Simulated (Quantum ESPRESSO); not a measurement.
# Band extrema and thermoelectric coefficients of CdF2, part 3 of 7

How do electrons and holes move in CdF2? Find the band edges, their curvature and the transport coefficients against doping.

Quantum ESPRESSO 7.5; DFT LDA, scalar-relativistic, plane waves, GBRV ultrasoft pseudopotentials.

So far, gap on the ground-state mesh (eV): step 2 (a first look on a coarse mesh) 2.78; step 3 (relaxing cell and atoms, occupations fixed, SCF threshold …) 2.93. The relaxed cell has a = 5.307 Å (conventional setting).

### Step 4. Ground state

The self-consistent density of the unstrained cell, on which its band runs build.

File scf.in:

```
&control
   calculation = 'scf'
   prefix = 'x'
   outdir = './tmp'
   pseudo_dir = './pseudo'
   tprnfor = .true.
   tstress = .true.
/
&system
   ibrav = 0
   nat = 3
   ntyp = 2
   ecutwfc = 45.0
   ecutrho = 270.0
   occupations = 'fixed'
   nbnd = 15
/
&electrons
   conv_thr = 1.0d-12
   mixing_beta = 0.7
   electron_maxstep = 100
/
ATOMIC_SPECIES
 Cd    112.4140  Cd.upf
 F      18.9984  F.upf
CELL_PARAMETERS angstrom
     0.000000000    2.653749197    2.653749197
     2.653749197    0.000000000    2.653749197
     2.653749197    2.653749197    0.000000000
ATOMIC_POSITIONS crystal
 Cd     0.000000000   0.000000000   0.000000000
 F      0.250000000   0.250000000   0.250000000
 F      0.750000000   0.750000000   0.750000000
K_POINTS automatic
 6 6 6 0 0 0
```

The run is started by

```bash
$ OMP_NUM_THREADS=1 mpirun -n 4 pw.x -nk 4 -in scf.in > scf.out
```

The program printed:

```text
[banner, memory and clock lines left out]
Program PWSCF v.7.5

     Message from routine setup:
     using ibrav=0 with symmetry is DISCOURAGED, use correct ibrav instead

     G-vector sticks info

     bravais-lattice index     =            0
     lattice parameter (alat)  =       7.0921  a.u.
     unit-cell volume          =     252.2355 (a.u.)^3
     number of atoms/cell      =            3
     number of atomic types    =            2
     number of electrons       =        26.00
     number of Kohn-Sham states=           15
     kinetic-energy cutoff     =      45.0000  Ry
     charge density cutoff     =     270.0000  Ry
     scf convergence threshold =      1.0E-12
     mixing beta               =       0.7000
     number of iterations used =            8  plain     mixing
     Exchange-correlation=  SLA  PZ   NOGX NOGC
                           (   1   1   0   0   0   0   0)

     celldm(1)=   7.092082  celldm(2)=   0.000000  celldm(3)=   0.000000
     celldm(4)=   0.000000  celldm(5)=   0.000000  celldm(6)=   0.000000

     crystal axes: (cart. coord. in units of alat)
               a(1) = (   0.000000   0.707107   0.707107 )
               a(2) = (   0.707107   0.000000   0.707107 )
               a(3) = (   0.707107   0.707107   0.000000 )

     reciprocal axes: (cart. coord. in units 2 pi/alat)
               b(1) = ( -0.707107  0.707107  0.707107 )
               b(2) = (  0.707107 -0.707107  0.707107 )
               b(3) = (  0.707107  0.707107 -0.707107 )

     PseudoPot. # 1 for Cd read from file:
     ./pseudo/Cd.upf
     Pseudo is Ultrasoft + core correction, Zval = 12.0
     Using radial grid of  889 points,  6 beta functions with:
                l(1) =   0
                l(2) =   0
                l(3) =   1
                l(4) =   1
                l(5) =   2
                l(6) =   2
     Q(r) pseudized with  6 coefficients,  rinner =    1.000   1.000   1.000
                                                       1.000   1.000

     PseudoPot. # 2 for F  read from file:
     ./pseudo/F.upf
     Pseudo is Ultrasoft, Zval =  7.0
     Using radial grid of  799 points,  4 beta functions with:
                l(1) =   0
                l(2) =   0
                l(3) =   1
                l(4) =   1
     Q(r) pseudized with  8 coefficients,  rinner =    0.950   0.950   0.950

     atomic species   valence    mass     pseudopotential
     Cd               12.00   112.41400     Cd( 1.00)
     F                 7.00    18.99840     F ( 1.00)

     48 Sym. Ops., with inversion, found

   Cartesian axes

     site n.     atom                  positions (alat units)
         1        Cd     tau(   1) = (   0.0000000   0.0000000   0.0000000  )
         2        F      tau(   2) = (   0.3535534   0.3535534   0.3535534  )
         3        F      tau(   3) = (   1.0606602   1.0606602   1.0606602  )

     number of k points=    16
                       cart. coord. in units 2pi/alat
        k(    1) = (   0.0000000   0.0000000   0.0000000), wk =   0.0092593
        k(    2) = (   0.1178511   0.1178511  -0.1178511), wk =   0.0740741
        k(    3) = (   0.2357023   0.2357023  -0.2357023), wk =   0.0740741
        k(    4) = (  -0.3535534  -0.3535534   0.3535534), wk =   0.0370370
        k(    5) = (   0.2357023   0.0000000  -0.0000000), wk =   0.0555556
        k(    6) = (   0.3535534   0.1178511  -0.1178511), wk =   0.2222222
        k(    7) = (  -0.2357023  -0.4714045   0.4714045), wk =   0.2222222
        k(    8) = (  -0.1178511  -0.3535534   0.3535534), wk =   0.2222222
        k(    9) = (   0.0000000  -0.2357023   0.2357023), wk =   0.1111111
        k(   10) = (   0.4714045   0.0000000  -0.0000000), wk =   0.0555556
        k(   11) = (  -0.1178511  -0.5892557   0.5892557), wk =   0.2222222
        k(   12) = (  -0.0000000  -0.4714045   0.4714045), wk =   0.1111111
        k(   13) = (  -0.7071068   0.0000000   0.0000000), wk =   0.0277778
        k(   14) = (  -0.2357023  -0.4714045   0.7071068), wk =   0.2222222
        k(   15) = (  -0.1178511  -0.3535534   0.5892557), wk =   0.2222222
        k(   16) = (  -0.7071068   0.2357023   0.0000000), wk =   0.1111111

     Dense  grid:    18883 G-vectors     FFT dimensions: (  40,  40,  40)

     Smooth grid:    10177 G-vectors     FFT dimensions: (  32,  32,  32)

     Initial potential from superposition of free atoms

     starting charge      25.5000, renormalised to      26.0000

     negative rho (up, down):  2.067E-02 0.000E+00
     Starting wfcs are   17 randomized atomic wfcs

     per-process dynamical memory:    21.3 Mb

     Self-consistent Calculation

     iteration #  1     ecut=    45.00 Ry     beta= 0.70
     Davidson diagonalization with overlap
     ethr =  1.00E-02,  avg # of iterations =  2.2

     Threshold (ethr) on eigenvalues was too large:
     Diagonalizing with lowered threshold

     Davidson diagonalization with overlap
     ethr =  3.31E-04,  avg # of iterations =  1.6

     negative rho (up, down):  2.052E-02 0.000E+00

     total energy              =    -211.76029489 Ry
     estimated scf accuracy    <       0.08366531 Ry

     iteration #  2     ecut=    45.00 Ry     beta= 0.70
     Davidson diagonalization with overlap
     ethr =  3.22E-04,  avg # of iterations =  2.1

     negative rho (up, down):  2.071E-02 0.000E+00

     total energy              =    -211.77555386 Ry
     estimated scf accuracy    <       0.08195817 Ry

     iteration #  3     ecut=    45.00 Ry     beta= 0.70
     Davidson diagonalization with overlap
     ethr =  3.15E-04,  avg # of iterations =  2.0

     negative rho (up, down):  2.073E-02 0.000E+00

     total energy              =    -211.79234184 Ry
     estimated scf accuracy    <       0.00077221 Ry

     iteration #  4     ecut=    45.00 Ry     beta= 0.70
     Davidson diagonalization with overlap
     ethr =  2.97E-06,  avg # of iterations =  3.0

     negative rho (up, down):  2.073E-02 0.000E+00

     total energy              =    -211.79240512 Ry
     estimated scf accuracy    <       0.00006960 Ry

     iteration #  5     ecut=    45.00 Ry     beta= 0.70
     Davidson diagonalization with overlap
     ethr =  2.68E-07,  avg # of iterations =  4.7

     negative rho (up, down):  2.075E-02 0.000E+00

     total energy              =    -211.79244943 Ry
     estimated scf accuracy    <       0.00000132 Ry

     iteration #  6     ecut=    45.00 Ry     beta= 0.70
     Davidson diagonalization with overlap
     ethr =  5.09E-09,  avg # of iterations =  5.0

     negative rho (up, down):  2.075E-02 0.000E+00

     total energy              =    -211.79245027 Ry
     estimated scf accuracy    <       0.00000053 Ry

     iteration #  7     ecut=    45.00 Ry     beta= 0.70
     Davidson diagonalization with overlap
     ethr =  2.03E-09,  avg # of iterations =  2.0

     negative rho (up, down):  2.076E-02 0.000E+00

     total energy              =    -211.79245035 Ry
     estimated scf accuracy    <          7.7E-09 Ry

     iteration #  8     ecut=    45.00 Ry     beta= 0.70
     Davidson diagonalization with overlap
     ethr =  2.97E-11,  avg # of iterations =  4.5

     negative rho (up, down):  2.076E-02 0.000E+00

     total energy              =    -211.79245036 Ry
     estimated scf accuracy    <          6.1E-10 Ry

     iteration #  9     ecut=    45.00 Ry     beta= 0.70
     Davidson diagonalization with overlap
     ethr =  2.35E-12,  avg # of iterations =  3.6

     negative rho (up, down):  2.076E-02 0.000E+00

     total energy              =    -211.79245036 Ry
     estimated scf accuracy    <          1.5E-10 Ry

     iteration # 10     ecut=    45.00 Ry     beta= 0.70
     Davidson diagonalization with overlap
     ethr =  5.76E-13,  avg # of iterations =  2.4

     negative rho (up, down):  2.076E-02 0.000E+00

     End of self-consistent calculation

          k = 0.0000 0.0000 0.0000 (  1243 PWs)   bands (ev):

   -15.7672 -14.4531  -0.7940  -0.7940  -0.7940   0.7128   0.7128   3.8320
     3.8320   3.8320   4.6028   4.6028   4.6028   7.9056  17.4604

          k = 0.1179 0.1179-0.1179 (  1291 PWs)   bands (ev):

   -15.6645 -14.5440  -0.6784  -0.6784  -0.4629   0.6732   0.6732   3.0655
     3.6642   3.6642   4.2847   4.5911   4.5911   8.9323  16.3410

          k = 0.2357 0.2357-0.2357 (  1272 PWs)   bands (ev):

   -15.4039 -14.7746  -0.4664  -0.4664   0.3642   0.6927   0.6927   2.1260
     3.1925   3.1925   3.2690   4.6283   4.6283  10.8972  14.8510

          k =-0.3536-0.3536 0.3536 (  1260 PWs)   bands (ev):

   -15.1224 -15.0380  -0.3876  -0.3876   0.7949   0.7949   0.9874   1.9211
     2.3902   2.8807   2.8807   4.6594   4.6594  12.2331  13.8859

          k = 0.2357 0.0000-0.0000 (  1303 PWs)   bands (ev):

   -15.6347 -14.5669  -0.6237  -0.6237  -0.3666   0.4983   0.7478   2.9183
     3.4637   3.4637   4.5618   4.5895   4.5895   9.1490  16.1479

          k = 0.3536 0.1179-0.1179 (  1296 PWs)   bands (ev):

   -15.4411 -14.7297  -0.4052  -0.4032   0.2455   0.3223   0.7812   2.1168
     2.9642   3.0331   4.2037   4.5445   4.6638  10.6689  15.2107

          k =-0.2357-0.4714 0.4714 (  1286 PWs)   bands (ev):

   -15.1724 -14.9704  -0.3294  -0.2446   0.5316   0.7771   0.8717   1.5652
     2.6114   2.6693   3.4716   4.5667   4.6978  12.2904  14.3942

          k =-0.1179-0.3536 0.3536 (  1287 PWs)   bands (ev):

   -15.2555 -14.8963  -0.3905  -0.2502   0.5506   0.6775   0.8177   1.5451
     2.8414   3.0091   3.3113   4.5808   4.6531  11.8474  14.7359

          k = 0.0000-0.2357 0.2357 (  1293 PWs)   bands (ev):

   -15.5145 -14.6721  -0.5410  -0.4866   0.0121   0.5310   0.7273   2.2964
     3.2327   3.4885   3.9934   4.5370   4.6084  10.1368  15.5899

          k = 0.4714 0.0000-0.0000 (  1283 PWs)   bands (ev):

   -15.3547 -14.7832  -0.2268  -0.1227  -0.1227   0.5517   0.8184   2.0470
     2.4226   2.4226   4.4400   4.7759   4.7759  11.3926  14.8488

          k =-0.1179-0.5893 0.5893 (  1278 PWs)   bands (ev):

   -15.2030 -14.9057  -0.4468   0.1240   0.2696   0.7703   0.8205   1.5746
     2.1019   2.3491   4.2312   4.6097   4.8203  12.6652  14.8236

          k =-0.0000-0.4714 0.4714 (  1292 PWs)   bands (ev):

   -15.0694 -15.0457  -0.3381   0.1031   0.5031   0.6063   0.6779   1.3425
     2.4962   2.8551   3.4635   4.5606   4.7418  12.8209  15.4371

          k =-0.7071 0.0000 0.0000 (  1298 PWs)   bands (ev):

   -15.2062 -14.8862  -0.6897   0.3712   0.3712   0.8541   1.0606   1.6599
     1.6599   1.8410   4.3444   4.8957   4.8957  13.0607  14.5516

          k =-0.2357-0.4714 0.7071 (  1278 PWs)   bands (ev):

   -15.2620 -14.8729  -0.2999  -0.0776   0.1695   0.6770   0.8011   1.5360
     2.6542   2.7102   3.9771   4.4105   4.8078  11.9777  14.9958

          k =-0.1179-0.3536 0.5893 (  1280 PWs)   bands (ev):

   -15.0682 -15.0469  -0.2513   0.0383   0.3916   0.5794   0.7564   1.3630
     2.4377   3.0762   3.3661   4.3813   4.8736  12.8500  15.0861

          k =-0.7071 0.2357 0.0000 (  1280 PWs)   bands (ev):

   -15.1289 -14.9690  -0.4014   0.3770   0.4230   0.4365   0.6795   1.3909
     2.2251   2.5845   4.0770   4.2652   4.9714  13.1214  15.6045

     highest occupied, lowest unoccupied level (ev):     4.9714    7.9056

!    total energy              =    -211.79245036 Ry
     estimated scf accuracy    <          5.4E-13 Ry

     The total energy is the sum of the following terms:
     one-electron contribution =     -56.75696948 Ry
     hartree contribution      =      50.51936102 Ry
     xc contribution           =     -57.41699041 Ry
     ewald contribution        =    -148.13785149 Ry

     convergence has been achieved in  10 iterations

     negative rho (up, down):  2.076E-02 0.000E+00

     Forces acting on atoms (cartesian axes, Ry/au):

     atom    1 type  1   force =     0.00000000    0.00000000    0.00000000
     atom    2 type  2   force =    -0.00000000    0.00000000   -0.00000000
     atom    3 type  2   force =     0.00000000   -0.00000000    0.00000000

     Total force =     0.000000     Total SCF correction =     0.000000

     Computing stress (Cartesian axis) and pressure

     negative rho (up, down):  2.076E-02 0.000E+00
          total   stress  (Ry/bohr**3)                   (kbar)     P=        0.74
   0.00000503   0.00000000   0.00000000            0.74        0.00        0.00
   0.00000000   0.00000503   0.00000000            0.00        0.74        0.00
   0.00000000   0.00000000   0.00000503            0.00        0.00        0.74

     XML data file, charge density, pseudopotentials, collected wavefunctions
```

Wall time 2.7 s (4 MPI ranks of Arm Neoverse V1, shared host); peak memory 0.08 GiB.

At this level the gap is 2.93 eV on the k-mesh of the self-consistent run, which can miss the band edges.

(Part 3 of 7 ends here.)

[Launcher and loader lines and one remark on files are left out of these logs.]

[Logs are printed without paths, hosts, clocks, repeated set-up lines and the standing remarks that a program may print on its own settings, such as how far it seeks lower states.]

[Hosts, paths, dates, database ids (printed as entryN), source tags and the programs' standing remarks are cut or masked in the printed files.]
